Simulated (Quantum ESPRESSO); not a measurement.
# IrO2: valence-band photoemission, part 6 of 22

Wanted: projected DOS of IrO2, weighted into photoemission and X-ray emission spectra, at several levels of theory.

From the literature, measured:
- Band energy, d-band center of the valence band photoemission spectrum relative to the Fermi level: -2.78 eV (valence band photoemission, background-corrected; rutile Ir oxide reference; Centroid computed from the measured valence band spectrum; occupied states only, includes O 2p contribution, depends on background and integration range). “Sub-10-nm-sized Au@AuxIr1−x metal-core/alloy-shell nanoparticles as highly durable catalysts for acidic water splitting”, 2024, pmc:10914371.
- Spin–orbit splitting, Ir 4f core level splitting (4f5/2 - 4f7/2), approximate: 3 eV (XPS, monochromatic Al K-alpha; sintered polycrystalline pellet, fractured in vacuum; core-level 4f splitting from peak positions, not a valence band splitting). “Anomalies in the electronic structure of a 5d transition metal oxide, IrO2”, 2021, arxiv:2109.12330.

Quantum ESPRESSO 7.5; DFT, PBE, plane waves, ultrasoft GBRV pseudopotentials, scalar-relativistic (the session's first sound run).

So far. Step 5 (The base run: bands): Of the bands kept, 4 cross the Fermi level on this path, both spins counted. Step 6 (With spin–orbit coupling: self-consistent run): The run ends at a pressure of 5.74 GPa, with forces up to 0.039 eV/Å.

## 7. With spin–orbit coupling: bands

Level of this step: DFT, PBE, plane waves, norm-conserving PseudoDojo pseudopotentials, with spin-orbit coupling (Quantum ESPRESSO).

Input file bands.in:

```
&control
  calculation = 'bands'
  prefix = 'pes'
  outdir = './tmp'
  pseudo_dir = './pp'
  verbosity = 'high'
/
&system
  ibrav = 0
  nat = 6
  ntyp = 3
  ecutwfc = 84.0
  ecutrho = 336.0
  occupations = 'smearing'
  nbnd = 91
  smearing = 'fd'
  degauss = 0.00147
  starting_magnetization(1) = 0.035
  starting_magnetization(2) = -0.035
  noncolin = .true.
  lspinorb = .true.
/
&electrons
  conv_thr = 3.6e-08
  mixing_beta = 0.3
  electron_maxstep = 120
  diago_full_acc = .true.
/
ATOMIC_SPECIES
Ir 192.2170 Ir.upf
Ir1 192.2170 Ir.upf
O 15.9990 O.upf
CELL_PARAMETERS angstrom
 4.505100000 0.000000000 0.000000000
 0.000000000 4.505100000 0.000000000
 0.000000000 0.000000000 3.158600000
ATOMIC_POSITIONS crystal
Ir 0.500000000 0.500000000 0.500000000
Ir1 0.000000000 0.000000000 0.000000000
O 0.807700000 0.192300000 0.500000000
O 0.692300000 0.692300000 0.000000000
O 0.192300000 0.807700000 0.500000000
O 0.307700000 0.307700000 0.000000000
K_POINTS crystal
93
 0.00000000 0.00000000 0.00000000 1
 0.00000000 0.05000000 0.00000000 1
 0.00000000 0.10000000 0.00000000 1
 0.00000000 0.15000000 0.00000000 1
 0.00000000 0.20000000 0.00000000 1
 0.00000000 0.25000000 0.00000000 1
 ! [... 85 more points ...]
 0.50000000 0.50000000 0.45000000 1
 0.50000000 0.50000000 0.50000000 1
```

Started as:

```console
> OMP_NUM_THREADS=1 mpirun -n 4 pw.x -nk 4 -in bands.in > bands.out
```

The log of the run:

```text
[banner, memory and clock lines left out]
Program PWSCF v.7.5 starts

          URL

     Atomic positions and unit cell read from directory:
     ./tmp/pes.save/

     Fixed quantization axis for GGA:     0.000000    0.000000    1.000000
     Message from routine setup:
     using ibrav=0 with symmetry is DISCOURAGED, use correct ibrav instead

     G-vector sticks info

     bravais-lattice index     =            0
     lattice parameter (alat)  =       8.5134  a.u.
     unit-cell volume          =     432.6135 (a.u.)^3
     number of atoms/cell      =            6
     number of atomic types    =            3
     number of electrons       =        58.00
     number of Kohn-Sham states=           91
     kinetic-energy cutoff     =      84.0000  Ry
     charge density cutoff     =     336.0000  Ry
     Exchange-correlation= PBE
                           (   1   4   3   4   0   0   0)
     Noncollinear calculation with spin-orbit

     celldm(1)=   8.513405  celldm(2)=   0.000000  celldm(3)=   0.000000
     celldm(4)=   0.000000  celldm(5)=   0.000000  celldm(6)=   0.000000

     crystal axes: (cart. coord. in units of alat)
               a(1) = (   1.000000   0.000000   0.000000 )
               a(2) = (   0.000000   1.000000   0.000000 )
               a(3) = (   0.000000   0.000000   0.701117 )

     reciprocal axes: (cart. coord. in units 2 pi/alat)
               b(1) = (  1.000000  0.000000  0.000000 )
               b(2) = (  0.000000  1.000000  0.000000 )
               b(3) = (  0.000000  0.000000  1.426296 )

     PseudoPot. # 1 for Ir read from file:
     ./pp/Ir.upf
     Pseudo is Norm-conserving + core correction, Zval = 17.0
     Generated using ONCVPSP code by D. R. Hamann
     Using radial grid of 1310 points, 14 beta functions with:
                l(1) =   0
                l(2) =   0
                l(3) =   1
[...]
PseudoPot. # 2 for Ir read from file:
     ./pp/Ir.upf
     Pseudo is Norm-conserving + core correction, Zval = 17.0
     Generated using ONCVPSP code by D. R. Hamann
     Using radial grid of 1310 points, 14 beta functions with:
[...]
PseudoPot. # 3 for O  read from file:
     ./pp/O.upf
     Pseudo is Norm-conserving + core correction, Zval =  6.0
     Generated using ONCVPSP code by D. R. Hamann
     Using radial grid of  936 points,  8 beta functions with:
[...]
l(7) =   2
                l(8) =   2

     atomic species   valence    mass     pseudopotential
     Ir               17.00   192.21700     Ir( 1.00)
     Ir1              17.00   192.21700     Ir( 1.00)
     O                 6.00    15.99900     O ( 1.00)

      8 Sym. Ops., with inversion, found

                                    s                        frac. trans.

      isym =  1     identity

 Time Reversal            0
 cryst.   s( 1) = (     1          0          0      )
[...]
isym =  6     inv. 180 deg rotation - cart. axis [0,0,1]

[...]
isym =  7     inv. 180 deg rotation - cart. axis [1,1,0]

 Time Reversal            1
 cryst.   s( 7) = (     0         -1          0      )
[...]
cart.    s( 7) = (  0.0000000 -1.0000000  0.0000000 )
[...]
isym =  8     inv. 180 deg rotation - cart. axis [1,-1,0]

 Time Reversal            1
 cryst.   s( 8) = (     0          1          0      )
[...]
cart.    s( 8) = (  0.0000000  1.0000000  0.0000000 )
                  (  1.0000000  0.0000000  0.0000000 )
                  (  0.0000000  0.0000000  1.0000000 )

   Cartesian axes

     site n.     atom                  positions (alat units)
         1        Ir     tau(   1) = (   0.5000000   0.5000000   0.3505583  )
         2        Ir1    tau(   2) = (   0.0000000   0.0000000   0.0000000  )
         3        O      tau(   3) = (   0.8077000   0.1923000   0.3505583  )
         4        O      tau(   4) = (   0.6923000   0.6923000   0.0000000  )
         5        O      tau(   5) = (   0.1923000   0.8077000   0.3505583  )
[...]
Crystallographic axes

     site n.     atom                  positions (cryst. coord.)
         1        Ir     tau(   1) = (  0.5000000  0.5000000  0.5000000  )
         2        Ir1    tau(   2) = (  0.0000000  0.0000000  0.0000000  )
[...]
5        O      tau(   5) = (  0.1923000  0.8077000  0.5000000  )
         6        O      tau(   6) = (  0.3077000  0.3077000  0.0000000  )

     number of k points=    93  Fermi-Dirac smearing, width (Ry)=  0.0015
                       cart. coord. in units 2pi/alat
        k(    1) = (   0.0000000   0.0000000   0.0000000), wk =   0.0107527
        k(    2) = (   0.0000000   0.0500000   0.0000000), wk =   0.0107527
        k(    3) = (   0.0000000   0.1000000   0.0000000), wk =   0.0107527
[...]
cryst. coord.
[...]
k(   92) = (   0.5000000   0.5000000   0.4500000), wk =   0.0107527
        k(   93) = (   0.5000000   0.5000000   0.5000000), wk =   0.0107527

     Dense  grid:    44991 G-vectors     FFT dimensions: (  50,  50,  36)

     Dynamical RAM for                 wfc:      15.62 MB

     Dynamical RAM for     wfc (w. buffer):      15.62 MB

     Dynamical RAM for           str. fact:       2.06 MB

     Dynamical RAM for           local pot:       0.00 MB

     Dynamical RAM for          nlocal pot:      18.88 MB

     Dynamical RAM for                qrad:      30.90 MB

     Dynamical RAM for          rho,v,vnew:      16.48 MB

     Dynamical RAM for           G-vectors:       2.92 MB

     Dynamical RAM for          h,s,v(r/c):       1.52 MB

     Dynamical RAM for          <psi|beta>:       0.61 MB

     Dynamical RAM for                 psi:      31.24 MB

     Dynamical RAM for                hpsi:      31.24 MB

     Dynamical RAM for      wfcinit/wfcrot:      23.62 MB

     Generating pointlists ...
     new r_m :   0.1795 (alat units)  1.5282 (a.u.) for type    1
     new r_m :   0.1795 (alat units)  1.5282 (a.u.) for type    2
     new r_m :   0.1795 (alat units)  1.5282 (a.u.) for type    3

     The potential is recalculated from file :
     ./tmp/pes.save/charge-density

     Starting wfcs are   72 randomized atomic wfcs +   19 random wfcs

     Band Structure Calculation
     Davidson diagonalization with overlap

     Computing kpt #:     1  of    24 on this pool
```

The job ended after 20 s (4 MPI ranks of Arm Neoverse V2, shared host).

The run was cut off at its time limit.

(Part 6 of 22 ends here.)

[Logs are printed without paths, hosts, clocks, repeated set-up lines and the standing remarks that a program may print on its own settings, such as how far it seeks lower states.]

[Hosts, paths, dates, database ids (printed as entryN), source tags and the programs' standing remarks are cut or masked in the printed files.]

[Maps of the electrostatic potential energy from the unnamed code leave out the sawtooth potential of an applied field or a dipole correction, so their vacuum need not be flat; work functions include it.]

[Peak lists hold at most the 14 tallest peaks of each spectrum; further lines can be left out.]
